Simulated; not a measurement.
# BaLiF3 (Pm-3m): the host for defect calculations, part 2 of 3

Aim: the runs on the perfect crystal BaLiF3 (Pm-3m) that a defect calculation needs first.

Plane-wave PAW DFT, r2SCAN; relaxation of the host's cell and atoms (the session's first sound run).

So far: The starting structure; Host cell relaxation; Primitive cell on a dense mesh; Self-consistent run.

## (5) Defect free supercell relaxed from its symmetric sites

This cell, the one that will hold the defects, is built from the relaxed host. Symmetry fixes every atom, so this run gives the energy of the symmetric cell at the supercell's k-points, the reference for the test of stability.

This step: plane-wave PAW DFT, r2SCAN; relaxation of the defect-free supercell from its symmetric sites.

The input, pristine.symmetric/input.yaml:

```yaml
crystal:
  lattice:
    - [0.0, 7.963913084, 7.963913084]
    - [7.963913084, 0.0, 7.963913084]
    - [7.963913084, 7.963913084, 0.0]
  atoms:
    - { symbol: Ba, position: [0.0, 0.0, 0.0] }
    - { symbol: Ba, position: [0.25, 0.25, 0.25] }
    - { symbol: Li, position: [0.125, 0.125, 0.125] }
    - { symbol: Li, position: [0.375, 0.375, 0.375] }
    - { symbol: F, position: [0.0, 0.25, 0.25] }
    - { symbol: F, position: [0.25, 0.0, 0.0] }
    - { symbol: F, position: [0.0, 0.0, 0.25] }
    - { symbol: F, position: [0.25, 0.25, 0.0] }
    - { symbol: F, position: [0.0, 0.25, 0.0] }
    - { symbol: F, position: [0.25, 0.0, 0.25] }
    - { symbol: Ba, position: [0.0, 0.0, 0.5] }
    - { symbol: Ba, position: [0.25, 0.25, 0.75] }
    - { symbol: Li, position: [0.125, 0.125, 0.625] }
    - { symbol: Li, position: [0.375, 0.375, 0.875] }
    - { symbol: F, position: [0.0, 0.25, 0.75] }
    - { symbol: F, position: [0.25, 0.0, 0.5] }
    - { symbol: F, position: [0.0, 0.0, 0.75] }
    - { symbol: F, position: [0.25, 0.25, 0.5] }
    - { symbol: F, position: [0.0, 0.25, 0.5] }
    - { symbol: F, position: [0.25, 0.0, 0.75] }
    - { symbol: Ba, position: [0.0, 0.5, 0.0] }
    - { symbol: Ba, position: [0.25, 0.75, 0.25] }
    - { symbol: Li, position: [0.125, 0.625, 0.125] }
    - { symbol: Li, position: [0.375, 0.875, 0.375] }
    - { symbol: F, position: [0.0, 0.75, 0.25] }
    - { symbol: F, position: [0.25, 0.5, 0.0] }
    - { symbol: F, position: [0.0, 0.5, 0.25] }
    - { symbol: F, position: [0.25, 0.75, 0.0] }
    - { symbol: F, position: [0.0, 0.75, 0.0] }
    - { symbol: F, position: [0.25, 0.5, 0.25] }
    - { symbol: Ba, position: [0.0, 0.5, 0.5] }
    - { symbol: Ba, position: [0.25, 0.75, 0.75] }
    - { symbol: Li, position: [0.125, 0.625, 0.625] }
    - { symbol: Li, position: [0.375, 0.875, 0.875] }
    - { symbol: F, position: [0.0, 0.75, 0.75] }
    - { symbol: F, position: [0.25, 0.5, 0.5] }
    - { symbol: F, position: [0.0, 0.5, 0.75] }
    - { symbol: F, position: [0.25, 0.75, 0.5] }
    - { symbol: F, position: [0.0, 0.75, 0.5] }
    - { symbol: F, position: [0.25, 0.5, 0.75] }
    - { symbol: Ba, position: [0.5, 0.0, 0.0] }
    - { symbol: Ba, position: [0.75, 0.25, 0.25] }
    - { symbol: Li, position: [0.625, 0.125, 0.125] }
    - { symbol: Li, position: [0.875, 0.375, 0.375] }
    - { symbol: F, position: [0.5, 0.25, 0.25] }
    - { symbol: F, position: [0.75, 0.0, 0.0] }
    - { symbol: F, position: [0.5, 0.0, 0.25] }
    - { symbol: F, position: [0.75, 0.25, 0.0] }
    - { symbol: F, position: [0.5, 0.25, 0.0] }
    - { symbol: F, position: [0.75, 0.0, 0.25] }
    - { symbol: Ba, position: [0.5, 0.0, 0.5] }
    - { symbol: Ba, position: [0.75, 0.25, 0.75] }
    - { symbol: Li, position: [0.625, 0.125, 0.625] }
    - { symbol: Li, position: [0.875, 0.375, 0.875] }
    - { symbol: F, position: [0.5, 0.25, 0.75] }
    - { symbol: F, position: [0.75, 0.0, 0.5] }
    - { symbol: F, position: [0.5, 0.0, 0.75] }
    - { symbol: F, position: [0.75, 0.25, 0.5] }
    - { symbol: F, position: [0.5, 0.25, 0.5] }
    - { symbol: F, position: [0.75, 0.0, 0.75] }
    - { symbol: Ba, position: [0.5, 0.5, 0.0] }
    - { symbol: Ba, position: [0.75, 0.75, 0.25] }
    - { symbol: Li, position: [0.625, 0.625, 0.125] }
    - { symbol: Li, position: [0.875, 0.875, 0.375] }
    - { symbol: F, position: [0.5, 0.75, 0.25] }
    - { symbol: F, position: [0.75, 0.5, 0.0] }
    - { symbol: F, position: [0.5, 0.5, 0.25] }
    - { symbol: F, position: [0.75, 0.75, 0.0] }
    - { symbol: F, position: [0.5, 0.75, 0.0] }
    - { symbol: F, position: [0.75, 0.5, 0.25] }
    - { symbol: Ba, position: [0.5, 0.5, 0.5] }
    - { symbol: Ba, position: [0.75, 0.75, 0.75] }
    - { symbol: Li, position: [0.625, 0.625, 0.625] }
    - { symbol: Li, position: [0.875, 0.875, 0.875] }
    - { symbol: F, position: [0.5, 0.75, 0.75] }
    - { symbol: F, position: [0.75, 0.5, 0.5] }
    - { symbol: F, position: [0.5, 0.5, 0.75] }
    - { symbol: F, position: [0.75, 0.75, 0.5] }
    - { symbol: F, position: [0.5, 0.75, 0.5] }
    - { symbol: F, position: [0.75, 0.5, 0.75] }
basis:
  ecutwfc: 500
  xc_grid: 2
hamiltonian:
  xc: r2scan
kpoints:
  mp_grid: { grid: [1, 1, 1] }
scf:
  occupations: { method: fermi_dirac, width: 0.01 }
  max_iter: 80
output:
  forces: true
relax:
  f_tol: 0.01
  max_steps: 60
  escape_saddle: false
checkpoint:
  write: "../pristine.symmetric.run"
  compress: false
  write_wavefunctions: false
  write_every: 100000
```

Started as:

```
dft run input.yaml --threads 4 --pin off --max-ram 7536MiB --backend cpu --events-out ev --progress --plain --runs-dir out
```

Numbers of over 12 decimals in the logs are rounded to 6 here.

What it wrote:

```text
[...]
Crystal: 80 atoms, lattice volume = 1010.205 Å³
Basis set: ecut = 500 eV, 25749 PW (Γ), exchange–correlation on 180×180×180 points (8 copies of the dense FFT grid, shifted against one another)
Bands: 352, of which v1, the nominal top of the filled ones, is band 272 counted from 1 (271 counted from 0)
Symmetry: 768 space group operations
[...]
k-points: 1
[...]
SCF iter   1: F=—  HF=-137743.957259 eV  |F-HF|=—  |Δ(HF+E_count)|=         —  Δρ=9.91e-3  dr2=1.09e0  dr2_τ=1.60e0  ethr=1.77e-3  ⟨swp⟩=6.0  Hψ=1540  notcnv=0  defer=54
[...]
SCF iter   7: F=-137745.633298 eV  HF=-137745.633298 eV  |F-HF|=1.60e-9  |Δ(HF+E_count)|=   3.42e-8  Δρ=1.05e-6  dr2=1.43e-8  dr2_τ=6.12e-10  ethr=1.84e-11  ⟨swp⟩=4.0  Hψ=1098  notcnv=0
SCF 1 converged in 7 iterations: F = -137745.633298 eV  dr2 = 1.43e-8
[...]
relax step   1: F+E_penalty+E_count = -137745.63329759 eV  Δ(F+E_penalty+E_count) = +0.000e0 eV  max|allowed force component| = 7.990e-26 eV/Å  Δτ_max = 0.0000 Å  (7 SCF iters, accepted)
[...]
SCF iter   2: F=-137745.633298 eV  HF=-137745.633298 eV  |F-HF|=9.02e-10  |Δ(HF+E_count)|=  2.04e-10  Δρ=6.49e-7  dr2=6.45e-9  dr2_τ=2.33e-10  ethr=2.64e-12  ⟨swp⟩=3.0  Hψ=643  notcnv=0
SCF 2 converged in 2 iterations: F = -137745.633298 eV  dr2 = 6.45e-9
SCF converged after 2 iterations
Free energy (F): -137745.633298 eV
[...]
Internal energy: -137745.633298 eV  (E = F + TS)
E sigma→0 (E₀):  -137745.633298 eV
Fermi energy:    8.141525 eV
[...]
--- Relaxed structure (1 steps of the walk, 1 accepted, 0 SCFs on fresh bases) ---
[...]
atoms:
    - { symbol: Ba, position: [0.0, 0.0, 0.0] }
    - { symbol: Ba, position: [0.250000, 0.250000, 0.250000] }
    - { symbol: Li, position: [0.125000, 0.125000, 0.125000] }
    - { symbol: Li, position: [0.375, 0.375, 0.375] }
    - { symbol: F, position: [0.0, 0.250000, 0.250000] }
    - { symbol: F, position: [0.250000, 0.0, 0.0] }
    - { symbol: F, position: [0.0, 0.0, 0.250000] }
    - { symbol: F, position: [0.250000, 0.250000, 0.0] }
    - { symbol: F, position: [0.0, 0.250000, 0.0] }
    - { symbol: F, position: [0.250000, 0.0, 0.250000] }
    - { symbol: Ba, position: [0.0, 0.0, 0.500000] }
    - { symbol: Ba, position: [0.250000, 0.250000, 0.750000] }
    - { symbol: Li, position: [0.125000, 0.125000, 0.625000] }
    - { symbol: Li, position: [0.375, 0.375, 0.875] }
    - { symbol: F, position: [4.163336342344337e-17, 0.250000, 0.75] }
    - { symbol: F, position: [0.25, -4.163336342344337e-17, 0.5] }
    - { symbol: F, position: [0.0, 0.0, 0.75] }
    - { symbol: F, position: [0.250000, 0.250000, 0.5] }
    - { symbol: F, position: [-4.163336342344337e-17, 0.25, 0.5] }
    - { symbol: F, position: [0.250000, 4.163336342344337e-17, 0.75] }
    - { symbol: Ba, position: [0.0, 0.500000, 0.0] }
    - { symbol: Ba, position: [0.250000, 0.750000, 0.250000] }
    - { symbol: Li, position: [0.125, 0.625000, 0.125] }
    - { symbol: Li, position: [0.375, 0.875, 0.375] }
    - { symbol: F, position: [5.551115123125783e-17, 0.75, 0.250000] }
    - { symbol: F, position: [0.25, 0.5, -5.551115123125783e-17] }
    - { symbol: F, position: [-2.7755575615628914e-17, 0.5, 0.25] }
    - { symbol: F, position: [0.250000, 0.75, 5.551115123125783e-17] }
    - { symbol: F, position: [0.0, 0.75, 0.0] }
    - { symbol: F, position: [0.250000, 0.5, 0.25] }
    - { symbol: Ba, position: [0.0, 0.500000, 0.500000] }
    - { symbol: Ba, position: [0.250000, 0.75, 0.75] }
    - { symbol: Li, position: [0.125, 0.625000, 0.625000] }
    - { symbol: Li, position: [0.375000, 0.875000, 0.875] }
    - { symbol: F, position: [0.0, 0.75, 0.75] }
    - { symbol: F, position: [0.250000, 0.500000, 0.5] }
    - { symbol: F, position: [-2.7755575615628914e-17, 0.5, 0.75] }
    - { symbol: F, position: [0.250000, 0.75, 0.5] }
    - { symbol: F, position: [0.0, 0.75, 0.5] }
    - { symbol: F, position: [0.250000, 0.5, 0.75] }
    - { symbol: Ba, position: [0.500000, 0.0, 0.0] }
    - { symbol: Ba, position: [0.750000, 0.250000, 0.250000] }
    - { symbol: Li, position: [0.625000, 0.125, 0.125] }
    - { symbol: Li, position: [0.875, 0.375, 0.375] }
    - { symbol: F, position: [0.5, 0.250000, 0.25] }
    - { symbol: F, position: [0.75, 0.0, 0.0] }
    - { symbol: F, position: [0.5, -2.7755575615628914e-17, 0.25] }
    - { symbol: F, position: [0.75, 0.250000, 5.551115123125783e-17] }
    - { symbol: F, position: [0.5, 0.25, -5.551115123125783e-17] }
    - { symbol: F, position: [0.75, 5.551115123125783e-17, 0.250000] }
    - { symbol: Ba, position: [0.500000, 0.0, 0.500000] }
    - { symbol: Ba, position: [0.75, 0.250000, 0.75] }
    - { symbol: Li, position: [0.625000, 0.125, 0.625000] }
    - { symbol: Li, position: [0.875000, 0.375000, 0.875] }
    - { symbol: F, position: [0.5, 0.250000, 0.75] }
    - { symbol: F, position: [0.75, 0.0, 0.5] }
    - { symbol: F, position: [0.5, -2.7755575615628914e-17, 0.75] }
    - { symbol: F, position: [0.75, 0.250000, 0.5] }
    - { symbol: F, position: [0.500000, 0.250000, 0.5] }
    - { symbol: F, position: [0.75, 0.0, 0.75] }
    - { symbol: Ba, position: [0.500000, 0.500000, 0.0] }
    - { symbol: Ba, position: [0.75, 0.75, 0.250000] }
    - { symbol: Li, position: [0.625000, 0.625000, 0.125] }
    - { symbol: Li, position: [0.875000, 0.875000, 0.375000] }
    - { symbol: F, position: [0.5, 0.75, 0.25] }
    - { symbol: F, position: [0.75, 0.5, 0.0] }
    - { symbol: F, position: [0.500000, 0.500000, 0.250000] }
    - { symbol: F, position: [0.75, 0.75, 0.0] }
    - { symbol: F, position: [0.5, 0.75, 0.0] }
    - { symbol: F, position: [0.75, 0.5, 0.25] }
    - { symbol: Ba, position: [0.500000, 0.500000, 0.500000] }
    - { symbol: Ba, position: [0.75, 0.75, 0.75] }
    - { symbol: Li, position: [0.625000, 0.625000, 0.625000] }
    - { symbol: Li, position: [0.875000, 0.875000, 0.875000] }
    - { symbol: F, position: [0.5, 0.75, 0.75] }
    - { symbol: F, position: [0.75, 0.500000, 0.5] }
    - { symbol: F, position: [0.500000, 0.500000, 0.75] }
    - { symbol: F, position: [0.75, 0.75, 0.5] }
    - { symbol: F, position: [0.500000, 0.75, 0.5] }
    - { symbol: F, position: [0.75, 0.5, 0.75] }
```

Elapsed: 17 s, on 4 threads of Arm Neoverse V2, shared host; peak memory 2 GiB.

The forces vanish from the start, and no atom moves.

[end of part 2 of 3]

[Logs are printed without paths, hosts, clocks, repeated set-up lines and the standing remarks that a program may print on its own settings, such as how far it seeks lower states.]

[Hosts, paths, dates, database ids (printed as entryN), source tags and the programs' standing remarks are cut or masked in the printed files.]

[Runs of the host that timed out are not shown.]

[For some hosts the program warned that the k-mesh of the response run may be too coarse for force constants and the static dielectric constant; such warnings are not always shown.]
